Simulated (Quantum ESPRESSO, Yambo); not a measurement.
# ZrS2 (P-3m1): G0W0 with Yambo, start to end, part 3 of 3

How does a plane-wave GW calculation on ZrS2 (P-3m1) run from the first input to the gap?

Quantum ESPRESSO 7.5 and Yambo 5.3.0; PBE and many-body steps on it, plane waves. Known limits of the many-body steps: not at the basis limit.

So far. Step 3 (Bands along the symmetry lines): The gap is 1.020 eV, −0.024 eV from the run before at this level. Step 4 (Empty states on the mesh, 6×6×4 mesh, 196 bands): On this mesh the gap is 1.045 eV.

## Step 6: Screening and self-energy, 6×6×4 mesh, 196 bands, screening to 108.8 eV

Now the one-shot GW correction: screening in the RPA, then the self-energy of the levels asked for.

This step: G0W0 on PBE with spin-orbit coupling, plane waves, norm-conserving pseudopotentials.

gw4.in reads:

```
HF_and_locXC
gw0
dyson
ppa
em1d
rim_cut
RandQpts= 1000000
RandGvec= 1 RL
EXXRLvcs= 58 Ry
VXCRLvcs= 232 Ry
Chimod= "HARTREE"
% BndsRnXp
 1 | 196 |
%
NGsBlkXp= 8 Ry
% LongDrXp
 1 | 1 | 1 |
%
% GbndRnge
 1 | 196 |
%
DysSolver= "n"
ExtendOut
PPAPntXp= 27.21138 eV
% QPkrange
 1 | 1 | 21 | 28 |
 12 | 12 | 21 | 28 |
%
```

Launch:

```console
> OMP_NUM_THREADS=1 mpirun -n 4 yambo -F gw4.in -J gw4 -C gw4 > gw4.log
```

Log:

```text
 Yambo, version 5.3.0

 [02] CORE Variables Setup
 =========================

  [... cell, symmetries and grids as in the set-up ...]

  [02.05] Energies & Occupations
  ==============================

  [X] === General ===
  [X] Electronic Temperature                        :  0.000000  0.000000 [eV K]
  [X] Bosonic    Temperature                        :  0.000000  0.000000 [eV K]
  [X] Finite Temperature mode                       : no
  [X] El. density                                   :  0.33666E+24 [cm-3]
  [X] Fermi Level                                   :  6.468583 [eV]

  [X] === Gaps and Widths ===
  [X] Conduction Band Min                           :  1.044785 [eV]
  [X] Valence Band Max                              :  0.000000 [eV]
  [X] Filled Bands                                  :  24
  [X] Empty Bands                                   :   25  196
  [X] Direct Gap                                    :  1.599761 [eV]
  [X] Direct Gap localized at k                     :  1
  [X] Indirect Gap                                  :  1.044785 [eV]
  [X] Indirect Gap between kpts                     :   1  12
  [X] Last valence band width                       :  1.723314 [eV]
  [X] 1st conduction band width                     :  1.262790 [eV]

 [03] Transferred momenta grid and indexing
 ==========================================

 IBZ Q-points                                      :  24
 BZ  Q-points                                      :  144

 K/Q-points units:
 rlu = crystal or reduced units; cc = cartesian coordinates; iku = interal k-units

 Q [ 1]         [rlu]:  0.000000  0.000000  0.000000
 Q [ 2]         [rlu]:  0.000000  0.000000  0.250000
 Q [ 3]         [rlu]:  0.000000  0.000000 -0.500000
 Q [ 4]         [rlu]: -0.94945E-18  0.16667       0.0000
 Q [ 5]         [rlu]: -0.94945E-18  0.16667      0.25000
 Q [ 6]         [rlu]: -0.94945E-18  0.16667     -0.50000
 Q [ 7]         [rlu]: -0.18989E-17  0.33333       0.0000
 Q [ 8]         [rlu]: -0.18989E-17  0.33333      0.25000
 Q [ 9]         [rlu]: -0.18989E-17  0.33333     -0.50000
 Q [10]         [rlu]:  0.28483E-17 -0.50000       0.0000
     [... 12 further rows ...]
 Q [23]         [rlu]: -0.18989E-17  0.33333     -0.25000
 Q [24]         [rlu]: -0.166667  0.500000 -0.250000

 [04] Coloumb potential Random Integration (RIM)
 ===============================================

  [04.01] RIM initialization
  ==========================

  * Diagonal components only detected *

  8 x (sBL volume)        :  0.028645 [a.u.]
  sBZ random points       :  1000000
  Points outside the sBZ  :   7980387
  RL volume               :  0.515608 [a.u.]
  Integrated volume       :  0.516875 [a.u.]

  [04.02] RIM integrals
  =====================

  Gamma point sphere radius             :  0.055501 [a.u.]
  Points outside the sphere             :   800066
  [Int_sBZ(q=0) 1/q^2]*(Vol_sBZ)^(-1/3) =:  7.696735
                                 should be <:  7.795600

  Summary of Coulomb integrals for non-metallic bands |Q|[au] RIM/Bare

  Q [1] 0.100000E-4 0.987318 * Q [2] 0.137596 0.989928
  Q [4] 0.173344 1.086767 * Q [5] 0.221317 1.046913
  Q [22] 0.221317 1.047704 * Q [3] 0.275193 1.007135
  Q [13] 0.300241 1.031243 * Q [6] 0.325237 1.014072
  Q [14] 0.330269 1.023796 * Q [7] 0.346689 1.023817
  Q [23] 0.372996 1.019603 * Q [8] 0.372996 1.019297
  Q [15] 0.407279 1.013266 * Q [9] 0.442633 1.012208
  Q [16] 0.458626 1.014626 * Q [24] 0.478822 1.013115
  Q [17] 0.478822 1.012910 * Q [10] 0.520033 1.012294
  Q [18] 0.534854 1.009849 * Q [11] 0.537929 1.011170
  Q [12] 0.588359 1.009100 * Q [19] 0.600483 1.009522
  Q [20] 0.616046 1.008866 * Q [21] 0.660538 1.007649

 [05] Dipoles
 ============

  [05.01] Setup: observables and procedures
  =========================================

  [WARNING] [x,Vnl] slows the Dipoles computation. To neglect it rename the ns.kb_pp file

 [06] Dynamic Dielectric Matrix (PPA)
 ====================================

 [WR./gw4//ndb.pp]---------------------------------------------------------------
  Brillouin Zone Q/K grids (IBZ/BZ)                :   24  144   24  144
  RL vectors                                       :   4559 [WF]
  Coulomb cutoff potential                         : none
  Electronic Temperature                           :  0.000000 [K]
  Bosonic    Temperature                           :  0.000000 [K]
  PPA    diel. fun.  energies                      : Perdew, Burke & Ernzerhof(X)+Perdew, Burke & Ernzerhof(C)
  wavefunctions                                    : Perdew, Burke & Ernzerhof(X)+Perdew, Burke & Ernzerhof(C)
  Global Gauge                                     : length
  X matrix size                                    :  197
  X band range                                     :    1  196
  X e/h energy range                               : -1.000000 -1.000000 [eV]
  X Time ordering                                  : R
  X Hxc Kernel                                     : HARTREE
  X Drude frequency                                :  0.000000  0.000000
  X poles                                          :  100.0000 [o/o]
  RL vectors in the sum                            :   4559
  [r,Vnl] included                                 : yes
  Field direction                                  :  0.577350E-5  0.577350E-5  0.577350E-5
  BZ energy Double Grid                            : no
  BZ energy DbGd points                            : 0
  BZ Q point size factor                           : -1.000000
  X Optical Averaged directions                    : none

 [07] Local Exchange-Correlation + Non-Local Fock
 ================================================

 [VXC] Plane waves :  28651
 [EXS] Plane waves :   3657

 QP @ state[ 1 ] K range:  1  1
 QP @ state[ 1 ] b range:  21  28
 QP @ state[ 2 ] K range:  12  12
 QP @ state[ 2 ] b range:  21  28

 [xc] Functional : Perdew, Burke & Ernzerhof(X)+Perdew, Burke & Ernzerhof(C)
 [xc] LIBXC used to calculate xc functional
  PP Number of Atomic Species                      :  2
  NLCC RL compoments                               :  28651
  PP Number of Atomic Species                      :  2
  NLCC RL compoments                               :  28651

 [xc] E_xc :  -10.44421 [Ha]
      E_xc :  -20.88843 [Ry]

  Local XC kind (lXC) : Perdew, Burke & Ernzerhof(X)+Perdew, Burke & Ernzerhof(C)
  Non-Local XC kind (nlXC) : Hartree-Fock

  Corrections @ K [1] :  [eV]
 <21|nlXC|21> = -15.85529 -0.22394E-17 <21|lXC|21> = -13.58004 -0.247188E-7
 <22|nlXC|22> = -15.85529  0.87526E-17 <22|lXC|22> = -13.58004  0.247188E-7
 <23|nlXC|23> = -15.70764  0.20111E-17 <23|lXC|23> = -13.31720 -0.170448E-7
 <24|nlXC|24> = -15.70764  0.53497E-18 <24|lXC|24> = -13.31720  0.170453E-7
 <25|nlXC|25> = -8.626257 -0.60050E-18 <25|lXC|25> = -14.00368  0.193109E-8
 <26|nlXC|26> = -8.626257  0.21200E-17 <26|lXC|26> = -14.00368 -0.193176E-8
 <27|nlXC|27> = -8.603717  0.12876E-18 <27|lXC|27> = -14.00879  0.256931E-7
 <28|nlXC|28> = -8.603718  0.90184E-18 <28|lXC|28> = -14.00879 -0.256931E-7

  Corrections @ K [12] :  [eV]
 <21|nlXC|21> = -16.12282  0.29835E-17 <21|lXC|21> = -13.25909 -0.798426E-8
 <22|nlXC|22> = -16.12282 -0.67507E-17 <22|lXC|22> = -13.25909  0.798388E-8
 <23|nlXC|23> = -15.89147  0.10344E-16 <23|lXC|23> = -13.11300 -0.868308E-8
 <24|nlXC|24> = -15.89147 -0.17575E-16 <24|lXC|24> = -13.11300  0.867788E-8
 <25|nlXC|25> = -8.304651  0.13177E-18 <25|lXC|25> = -12.89961  0.169782E-7
 <26|nlXC|26> = -8.304651 -0.13296E-17 <26|lXC|26> = -12.89961 -0.170239E-7
 <27|nlXC|27> = -8.705553 -0.54022E-18 <27|lXC|27> = -15.29803  0.276723E-7
 <28|nlXC|28> = -8.705553 -0.44950E-19 <28|lXC|28> = -15.29803 -0.276758E-7

 [08] Dyson equation: Newton solver
 ==================================

  [08.01] G0W0 (W PPA)
  ====================

  [  GW  ] Bands range     :    1  196
  [GW/PPA] G damping       :  0.100000 [eV]

  QP @ state[ 1 ] K range:  1  1
  QP @ state[ 1 ] b range:  21  28
  QP @ state[ 2 ] K range:  12  12
  QP @ state[ 2 ] b range:  21  28

   Sc/G bands                                       :    1  196
   Sc/G damping                                     :  0.100000 ev
   Sc bands terminator                              : no
   Sx RL components                                 :   3657

   QP @ state[ 1 ] K range                          :  1  1
   QP @ state[ 1 ] b range                          :  21  28
   QP @ state[ 2 ] K range                          :  12  12
   QP @ state[ 2 ] b range                          :  21  28
   GF energies kind                                 : Perdew, Burke & Ernzerhof(X)+Perdew, Burke & Ernzerhof(C)
   GF WF`s kind                                     : Perdew, Burke & Ernzerhof(X)+Perdew, Burke & Ernzerhof(C)
   Xs energies kind                                 : Perdew, Burke & Ernzerhof(X)+Perdew, Burke & Ernzerhof(C)
   Xs WF`s kind                                     : Perdew, Burke & Ernzerhof(X)+Perdew, Burke & Ernzerhof(C)

 [11] Game Over & Game summary
```

Numbers from this step:

```
G0W0 gap on the points computed              : 2.084 eV
starting gap on the mesh                     : 1.045 eV
k of the valence top                         : 0, 0, 0
k of the conduction bottom                   : 0, -0.5, -0.5
least direct G0W0 gap on the computed points : 2.842 eV
Z at the valence top                         : 0.7748
Z at the conduction bottom                   : 0.7903
```

The gap on the mesh goes from 1.04 eV to 2.08 eV, a correction of +1.04 eV.

Limits: finite bands, cutoff and mesh. v1 is the top filled band, c1 the lowest empty one. The levels before and after the correction (eV, zero at the valence-band top of each column):

```csv
,conduction bottom,valence top
Kohn-Sham,1.04,0.00
G0W0,2.08,0.00
```

```csv
,level,energy (eV)
Kohn-Sham,Γ v3,-0.023
Kohn-Sham,Γ v2-v1,0.000
Kohn-Sham,Γ c1-c2,1.600
Kohn-Sham,Γ c3,1.605
Kohn-Sham,(0 -0.5 -0.5) v3,-0.968
Kohn-Sham,(0 -0.5 -0.5) v2-v1,-0.759
Kohn-Sham,(0 -0.5 -0.5) c1-c2,1.045
Kohn-Sham,(0 -0.5 -0.5) c3,3.244
G0W0,Γ v3,-0.002
G0W0,Γ v2-v1,0.000
G0W0,Γ c1-c2,2.842
G0W0,Γ c3,2.850
G0W0,(0 -0.5 -0.5) v3,-1.037
G0W0,(0 -0.5 -0.5) v2-v1,-0.817
G0W0,(0 -0.5 -0.5) c1-c2,2.084
G0W0,(0 -0.5 -0.5) c3,4.688
```

## Step 7: Where the time went

Times are wall times on the hardware named with each run, good to a factor of about two.

```csv
step,time,memory (GiB)
ground state,22 s,0.53
bands along the symmetry lines,21 s,0.37
empty states on the mesh,54 s,0.74
```

## Step 8: Results

```json
{
 "PBE gap": "1.02 eV, indirect",
 "G0W0 gap on the mesh": "2.08 eV",
 "G0W0 gap over the zone (rigid shift)": "2.06 eV",
 "GW settings": "6×6×4 mesh, 196 bands, screening to 108.8 eV, Godby-Needs plasmon pole",
 "known limits": "not at the basis limit"
}
```

**Reading.** G0W0 moves the gap on the mesh from 1.04 eV to 2.08 eV (+1.04 eV), with Z of 0.77 and 0.79 at the edges. The mesh misses the band edges by 0.02 eV in all; a rigid shift gives 2.06 eV for the zone. Only 2 of the mesh's irreducible points were corrected, so a valley elsewhere could overtake. The dearest step here is «screening and self-energy». Against experiment, by G0W0@PBE: the gap of 2.06 eV lies +0.38 eV from the measured 1.68 eV (indirect, quoted 2022). The calculation has static nuclei and no excitons; a measured gap holds zero-point and thermal motion, which mostly lowers it. Bands and cutoff are finite, so the gap is not at the basis limit. The miss can reach some tenths of an eV and take either sign; the mesh is an error of its own. In the G0W0 run levels were corrected at 2 k points alone, so a gap called «on the mesh» is the least over those, and an edge elsewhere would be missed.

[Paths, hosts, dates, memory and timing lines, banners, echoed tables and standing remarks are left out of the program output.]

[Logs are printed without paths, hosts, clocks, repeated set-up lines and the standing remarks that a program may print on its own settings, such as how far it seeks lower states.]

[Runs of the session that timed out or met a known fault of the program may be left out.]

[Hosts, paths, dates, database ids (printed as entryN), source tags and the programs' standing remarks are cut or masked in the printed files.]
